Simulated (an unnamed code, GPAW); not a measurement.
## Accuracy in the optics of Sn2SO (model structure)

Settings are changed, step by step, from a base run on Sn2SO (model structure). The structure is a model built here, which may or may not match a known phase. It was built so: 1 of the 2 S atoms of the cell replaced by O in the P-1 structure of SnS. The cell is first relaxed with the unnamed code.

Calculated with GPAW 26.7.0; DFT, PBE, plane-wave PAW (GPAW data sets), scalar-relativistic, RPA, optical limit.

### Step 1. Starting point

The structure is triclinic, space group P1 (No. 1). Conventional cell: a = 3.793 Å, b = 3.795 Å, c = 10.168 Å, α = 81.93°, β = 89.34°, γ = 89.99°. Sn has 1 O at 2.36 Å and 4 S at 2.69 to 2.72 Å nearest. Nearest to Sn lie 1 S at 2.36 Å and 4 O at 2.69 to 2.72 Å. Nearest to S lie 5 Sn at 2.36 to 2.72 Å. Nearest to O lie 5 Sn at 2.36 to 2.72 Å. 1 of the 2 S atoms of the cell replaced by O in the P-1 structure of SnS. Farther neighbours and most contacts between anions are not listed.

### Step 2. Relaxation

Spectra hang on bond lengths, so the cell is first brought to its minimum.

This step: DFT, PBE, plane-wave PAW, default files, scalar-relativistic, relaxation (unnamed code).

The input, input.yaml:

```yaml
crystal:
  lattice:
    - [3.79269186, 0.0, 0.0]
    - [0.00059044, 3.79504311, 0.0]
    - [0.11645248, 1.42677266, 10.06693218]
  atoms:
    - { symbol: Sn, position: [0.74229024, 0.69623983, 0.63437818] }
    - { symbol: Sn, position: [0.25770976, 0.30376017, 0.36562182] }
    - { symbol: S, position: [0.2469116, 0.2123543, 0.60038195] }
    - { symbol: O, position: [0.7530884, 0.7876457, 0.39961805] }
kpoints:
  mp_grid: { grid: [6, 6, 3] }
scf:
  occupations: { method: fermi_dirac, width: 0.05 }
hamiltonian:
  xc: pbe
output:
  forces: true
  stress: true
relax:
  f_tol: 0.02
  max_steps: 50
  cell: {}
```

The run is started by

```console
$ dft run input.yaml --threads 1 --pin off --max-ram 4096MiB --backend cpu --events-out ev --progress --plain --runs-dir out
```

Numbers of over 12 decimals in the logs are rounded to 6 here.

Log:

```text
Engine: dft, aarch64-unknown-linux-gnu
Pseudopotentials: kind: paw
Pseudopotential: Sn, paw, valence charge 14, recommended cutoff 420 eV (normal), Sn.paw
Pseudopotential: S, paw, valence charge 6, recommended cutoff 420 eV (normal), S.paw
Pseudopotential: O, paw, valence charge 6, recommended cutoff 420 eV (normal), O.paw
Functional definition: PBE
  parameter kappa = 0.804
[...]
cell:  # Å, volume = 95.8486 Å³
    - [4.640905, 0.00126039, -0.176986]
    - [0.00198366, 3.666576, 0.113790]
    - [-0.326803, 1.680432, 5.697426]
  atoms:
    - { symbol: Sn, position: [0.803764, 0.632847, 0.730929] }
    - { symbol: Sn, position: [0.390739, 0.383714, 0.236254] }
    - { symbol: S, position: [0.184131, 0.166405, 0.665165] }
    - { symbol: O, position: [0.621366, 0.817034, 0.367652] }
[key lines of the parts left out:]
SCF converged after 6 iterations
Free energy (F): -13518.492423 eV
Fermi energy:    7.270291 eV
P = ⅓ Tr σ = 0.0029 GPa (0.029 kbar)
```

Elapsed: 14 min, on 1 thread of Arm Neoverse V1, shared host; peak memory 0.54 GiB.

The steps of the relaxation (22 of 48):

```tsv
step	energy less that of the first step (eV)	largest force component (eV/Å)	pressure (GPa)	volume (Å³)
1	0.0000	2.2977	2.03	144.90
3	-0.3015	0.2417	0.04	149.06
5	-0.4626	0.6335	0.53	156.47
8	-0.7614	0.1778	-0.03	162.31
10	-0.8122	0.5030	0.00	156.21
12	-0.9219	0.2113	-0.41	155.35
14	-0.9367	0.1684	-0.06	152.44
17	-0.9455	0.0018	0.00	146.45
19	-0.9508	0.0355	0.02	139.88
21	-0.9629	0.1068	0.16	126.48
23	-0.9668	0.6922	1.33	110.46
26	-1.0067	0.1922	0.39	104.68
28	-1.0712	0.1628	0.58	93.53
30	-1.0851	0.1666	0.23	93.51
32	-1.0328	0.3869	-1.63	100.53
35*	-1.1172	0.0058	0.27	93.13
37	-1.1253	0.0726	-0.22	95.12
39	-1.1279	0.0093	0.01	94.99
41*	-1.1323	0.0114	0.04	95.13
44	-1.1322	0.0056	-0.01	95.71
46*	-1.1330	0.0099	0.03	95.80
48*	-1.1330	0.0007	0.00	95.85
```

Relaxation steps marked * repeat the geometry before them on a plane-wave basis chosen anew for their cell, so energy and pressure can jump there. Other such steps can lie between the rows shown. Relaxation steps 13, 23, 32, 43 were tried and not accepted.

```tsv
cell as run	before	after	change
a (Å)	3.793	4.644	+22.5 %
b (Å)	3.795	3.668	-3.3 %
α (°)	81.93	71.82	-12.3 %
β (°)	89.34	95.24	+6.6 %
γ (°)	89.99	90.02	+0.0 %
```

The atoms that moved most (Å, along periodic axes as changes of fractional coordinates times the final cell, across vacuum about the mean position):

```tsv
atom	dx	dy	dz	length
Sn2	0.629	0.236	-0.209	0.703
O4	-0.624	0.174	0.250	0.694
Sn1	0.285	-0.230	-0.011	0.366
S3	-0.289	-0.179	-0.031	0.342
```

The relaxed structure:

```xyz
4
Lattice="4.6409 0.0013 -0.1770 0.0020 3.6666 0.1138 -0.3268 1.6804 5.6974" Properties=species:S:1:pos:R:3
Sn    3.4926    3.5497    4.0942
Sn    1.7369    1.8044    1.3205
S     0.6375    1.7281    3.7761
O     2.7652    3.6143    2.0777
```

The relaxation ends with a largest force component of 7.5e-4 eV/Å.

### Step 3. Ground state

First the ground state: is it a metal or has it a gap?

This step: DFT, PBE, plane-wave PAW (GPAW data sets), scalar-relativistic, ground state (GPAW 26.7.0).

The input, gs.py:

```python
from ase import Atoms
from ase.dft.bandgap import bandgap
from gpaw import GPAW, PW, FermiDirac

atoms = Atoms(['Sn', 'Sn', 'S', 'O'],
              cell=[[4.640904974800, 0.001260388200, -0.176986189800],
                    [0.001983658000, 3.666575662000, 0.113790007500],
                    [-0.326803450900, 1.680431545300, 5.697425566900]],
              scaled_positions=[[0.803763886200, 0.632847288600, 0.730929018000],
                                [0.390738987800, 0.383713563700, 0.236253897100],
                                [0.184131311000, 0.166404855000, 0.665165489800],
                                [0.621365815000, 0.817034292800, 0.367651595100]],
              pbc=[True, True, True])
atoms.calc = GPAW(mode=PW(500), xc='PBE', kpts={'size': (5, 7, 4), 'gamma': True},
                  occupations=FermiDirac(0.05), maxiter=150, txt='gs.txt')
print('energy (eV)', atoms.get_potential_energy())
print('Fermi level (eV)', atoms.calc.get_fermi_level())
print('valence electrons', atoms.calc.get_number_of_electrons())
print('gap (eV)', bandgap(atoms.calc, output=None)[0])
print('direct gap (eV)', bandgap(atoms.calc, direct=True, output=None)[0])
atoms.calc.write('gs.gpw')
```

The run is started by

```console
$ OMP_NUM_THREADS=1 python gs.py
```

Log:

```text
__  _  _
 | _ |_)|_||  |
 |__||  | ||/\| - 26.7.0

Versions:
  Python: 3.12.14
  ASE:    3.29.0
  Numpy:  2.5.5
  Scipy:  1.18.1
  Libxc:  7.0.0

Input parameters:
  mode=PW(ecut=500.0),
  kpts=MonkhorstPack(size=(5, 7, 4), gamma=True),
  maxiter=150,
  occupations=Occupations(name='fermi-dirac', width=0.05, fixmagmom=False),
  xc=XC(name='PBE')

Diagonalizing LCAO Hamiltonian
Converting LCAO to pw mode

[...]
|         12 |        -2.373 |     2.000 |
|         13 |        -0.838 |     2.000 |
[...]
|         24 |         9.624 |     0.000 |
|         25 |        11.767 |     0.000 |

Gap: 1.210 eV
Transition (v -> c):
  (s=0, k=13, n=19, [0.00, 0.43, 0.25]) -> (s=0, k=13, n=20, [0.00, 0.43, 0.25])
No difference between direct/indirect transitions

--- standard output ---
energy (eV) -20.041385
Fermi level (eV) 4.915408
valence electrons 40.0
gap (eV) 1.210442
direct gap (eV) 1.210442
[key lines of the parts left out:]
Converged in 10 steps
Free energy:     -20.041386
dipole moment: (0.804667, -2.993446, -0.760066)  # |e|*Ang
```

Numbers from this step:

| Property | Result |
| --- | --- |
| energy | -20.04 eV |
| Fermi energy | 4.915 eV |
| gap on the k-mesh | 1.210 eV |
| direct gap on the mesh | 1.210 eV |
| electrons | 40 |

There is a gap, 1.21 eV on this mesh (points off the mesh can give less), so no carriers' term is needed.

### Step 4. Bands for the response

At the fixed density, many empty bands are solved on the mesh of the response, since the spectrum sums over them.

This step: DFT, PBE, plane-wave PAW (GPAW data sets), scalar-relativistic, bands at fixed density (GPAW 26.7.0).

The input, nscf.py:

```python
from ase.dft.bandgap import bandgap
from gpaw import GPAW, FermiDirac

calc = GPAW('gs.gpw').fixed_density(kpts={'size': (7, 9, 6), 'gamma': True}, nbands=72, convergence={'bands': 66},
                                    occupations=FermiDirac(0.001), txt='nscf.txt')
print('gap (eV)', bandgap(calc, output=None)[0])
print('direct gap (eV)', bandgap(calc, direct=True, output=None)[0])
print('top band over the Fermi level (eV)', min(calc.get_eigenvalues(kpt=k)[65] for k in range(len(calc.get_ibz_k_points()))) - calc.get_fermi_level())
calc.write('full.gpw', mode='all')
```

The run is started by

```console
$ OMP_NUM_THREADS=1 python nscf.py
```

Log:

```text
Diagonalizing LCAO Hamiltonian
Converting LCAO to pw mode
convergence criteria:
- Maximum integral of absolute [eigenst]ate change: 4e-08 eV^2 / valence electron
maximum number of iterations: 150

SCF iterations
|iter     |      energy | eigst |  dens |
|iter:   1||             | +3.54 |       |
|iter:   2||             | +2.30 |       |
|iter:   3||             | +1.28 |       |
[...]
|iter:  21||             | -6.90 |       |
|iter:  22||             | -7.25 |       |
|iter:  23||             | -7.54c|       |
SCF steps: 23
  __  _  _
 | _ |_)|_||  |
 |__||  | ||/\| - 26.7.0

Versions:
  Python: 3.12.14
  ASE:    3.29.0
  Numpy:  2.5.5
  Scipy:  1.18.1
  Libxc:  7.0.0

Input parameters:
  mode=PW(ecut=500.0),
  convergence={'bands': 66},
  gpts=array([24, 20, 32]),
  kpts=MonkhorstPack(size=(7, 9, 6), gamma=True),
  maxiter=150,
  nbands=72,
  occupations=Occupations(name='fermi-dirac', width=0.001, fixmagmom=False),
  parallel={},
  xc=XC(name='PBE')

--- standard output ---
gap (eV) 1.199495
direct gap (eV) 1.199495
top band over the Fermi level (eV) 29.016044
```

Numbers from this step:

```
gap on the k-mesh      : 1.199 eV
direct gap on the mesh : 1.199 eV
```

### Step 5. Dielectric function, RPA

Local fields let the induced charge screen the field inside the cell, which as a rule lowers ε, most along directions where the density is uneven.

This step: DFT, PBE, plane-wave PAW (GPAW data sets), scalar-relativistic, RPA, optical limit (GPAW 26.7.0).

The input, df.py:

```python
from gpaw.response.df import DielectricFunction

df = DielectricFunction('full.gpw', frequencies={'type': 'nonlinear', 'domega0': 0.03, 'omega2': 8},
                        ecut=60,
                        eta=0.1,
                        nbands=66,
                        txt='df.txt')
for direction in ['x', 'y', 'z']:
    df.get_dielectric_function(xc='RPA', direction=direction, filename=f'df_{direction}.csv')
```

The run is started by

```console
$ OMP_NUM_THREADS=1 python df.py
```

Log:

```text
Using integrator: PointIntegrator
NonLinearFrequencyDescriptor(from 0.000 to 53.065 eV, 473 points)
Nonperiodic BCs:  [False False False]
Using integrator: PointIntegrator
NonLinearFrequencyDescriptor(from 0.000 to 53.065 eV, 473 points)
Nonperiodic BCs:  [False False False]

Calculating chi0 body with:
    Ground state adapter containing:
    Number of spins: 1
    Number of kpoints: 378
    Number of irreducible kpoints: 190
    Number of completely occupied states: 20
    Number of partially occupied states: 20

    Linear response parametrization:
    q_c: [0.0, 0.0, 0.0]
[...]
Calculating chi0 optical extensions with:
    Ground state adapter containing:
    Number of spins: 1
    Number of kpoints: 378
    Number of irreducible kpoints: 190
    Number of completely occupied states: 20
    Number of partially occupied states: 20

    Linear response parametrization:
    Number of frequency points: 473
    Planewave cutoff: 60.0
    Number of bands: 66
    Number of planewaves: 101
    Broadening (eta): 0.1
Integrating chi0 head and wings.

Symmetries of q_c:
    Direct symmetries (Uq -> q): 1
    Indirect symmetries (TUq -> q): 1
In total 2 allowed symmetries.

190 groups of equivalent kpoints. 49.735450% reduction.

Integral kind: spectral function wings
```

Numbers from this step:

| Property | Result |
| --- | --- |
| electronic dielectric constant ε∞, mean over x, y and z (by symmetry where fewer were run) | 8.940 |
| centre of weight of the strongest loss peak in the window | 16.03 eV |

The Im ε has structure finer than the step of the table below, so its rows give means over 1 eV, whole bins alone (the curve runs from 0 to 21.9 eV). Peaks (eV: height): E ∥ x 3.2: 13.4; E ∥ y 3.2: 9.96, 5.2: 8.93; E ∥ z 2.7: 12.4, 3.4: 12.0.

Sum at mesh points, not converged in k; values under the direct gap are tails of Lorentzian lines. The Im ε by photon energy; means over each step:

```tsv
photon energy (eV)	E ∥ x	E ∥ y	E ∥ z
1	0.497	0.646	0.465
2	6.40	2.39	5.49
3	11.2	7.98	11.4
4	9.49	7.94	7.97
5	5.80	8.37	6.24
6	4.18	7.18	4.01
7	2.89	4.62	2.65
8	1.94	3.15	2.02
9	1.98	2.34	1.82
10	1.76	1.82	1.65
11	1.63	1.35	1.68
12	1.30	1.06	1.23
13	1.06	0.856	0.996
14	0.872	0.689	0.943
15	0.556	0.539	0.701
16	0.483	0.457	0.559
17	0.380	0.384	0.443
18	0.364	0.337	0.412
19	0.309	0.291	0.370
20	0.286	0.254	0.334
21	0.259	0.224	0.310
```

### Step 6. ALDA kernel

ALDA on top of RPA lets exchange and correlation respond too.

This step: DFT, PBE, plane-wave PAW (GPAW data sets), scalar-relativistic, linear-response TDDFT with the ALDA kernel, optical limit (GPAW 26.7.0).

df.py: that of step 5 with these lines changed.

```diff
@@ -8,2 +8,2 @@
 for direction in ['x', 'y', 'z']:
-    df.get_dielectric_function(xc='RPA', direction=direction, filename=f'df_{direction}.csv')
+    df.get_dielectric_function(xc='ALDA', direction=direction, filename=f'df_{direction}.csv')
```

The run is started by

```console
$ OMP_NUM_THREADS=1 python df.py
```

Log:

```text
Using integrator: PointIntegrator
NonLinearFrequencyDescriptor(from 0.000 to 53.065 eV, 473 points)
Nonperiodic BCs:  [False False False]
Using integrator: PointIntegrator
NonLinearFrequencyDescriptor(from 0.000 to 53.065 eV, 473 points)
Nonperiodic BCs:  [False False False]

Calculating chi0 body with:
    Ground state adapter containing:
    Number of spins: 1
    Number of kpoints: 378
    Number of irreducible kpoints: 190
    Number of completely occupied states: 20
    Number of partially occupied states: 20

    Linear response parametrization:
    q_c: [0.0, 0.0, 0.0]
[...]
Calculating chi0 optical extensions with:
    Ground state adapter containing:
    Number of spins: 1
    Number of kpoints: 378
    Number of irreducible kpoints: 190
    Number of completely occupied states: 20
    Number of partially occupied states: 20

    Linear response parametrization:
    Number of frequency points: 473
    Planewave cutoff: 60.0
    Number of bands: 66
    Number of planewaves: 101
    Broadening (eta): 0.1
Integrating chi0 head and wings.

Symmetries of q_c:
    Direct symmetries (Uq -> q): 1
    Indirect symmetries (TUq -> q): 1
In total 2 allowed symmetries.

190 groups of equivalent kpoints. 49.735450% reduction.

Integral kind: spectral function wings
```

Read-outs, printed or worked out from the files:

| Property | Result |
| --- | --- |
| electronic dielectric constant ε∞, mean over x, y and z (by symmetry where fewer were run) | 9.381 |
| centre of weight of the strongest loss peak in the window | 16.08 eV |

The runs together, line E ∥ x. The Im ε, E ∥ x by photon energy; read off at these points:

```tsv
photon energy (eV)	base run	ALDA kernel
0.0	0	0
1.0	0.327	0.349
2.0	6.51	6.98
3.0	10.9	12.2
3.2	13.3	14.5
4.0	9.19	9.16
5.0	5.93	6.07
6.0	4.20	4.26
7.0	3.00	3.01
8.0	1.95	2.02
9.0	1.90	2.07
10.0	1.70	1.83
11.0	1.67	1.70
12.0	1.34	1.34
13.0	1.13	1.10
14.0	0.884	0.833
15.0	0.534	0.517
16.0	0.495	0.483
17.0	0.379	0.386
18.0	0.367	0.375
19.0	0.308	0.314
20.0	0.288	0.293
21.0	0.253	0.252
```

ε∞ goes from 8.94 to 9.38 and the centre of weight of the strongest loss peak goes from 16.0 to 16.1 eV.

### Step 7. Summary of results

```yaml
electronic_dielectric_constant_eps_infinity_mean_over_x_y_and_z_by_symmetry_where_fewer_were_run_rpa: 8.94
centre_of_weight_of_the_strongest_loss_peak_in_the_window_first_axis: 16.0 eV
```

ε∞ moves in “ALDA kernel” (+5 %). On the mesh the gap is 1.20 eV and the least direct gap 1.20 eV. In the base spectrum excitons and phonon-assisted transitions are missing; PBE gaps are as a rule too small, which pulls the onset down and ε∞ up. Spin-orbit coupling is left out although heavy atoms are present. In this version of GPAW the matrix elements of the optical limit are incomplete, which can lower ε − 1 by up to a tenth where first-row anions or d states rule, and shift it by more in d metals. In the base run the sum runs over mesh points 0.20 Å⁻¹ apart with no interpolation, so peaks are partly noise of the mesh; over so small a direct gap single mesh points weigh heavily, so ε∞, n and their changes from run to run can be far off.

[Machine, clock and banner lines and Python warnings are left out of the logs.]

[Logs are printed without paths, hosts, clocks, repeated set-up lines and the standing remarks that a program may print on its own settings, such as how far it seeks lower states.]

[Hosts, paths, dates, database ids (printed as entryN), source tags and the programs' standing remarks are cut or masked in the printed files.]
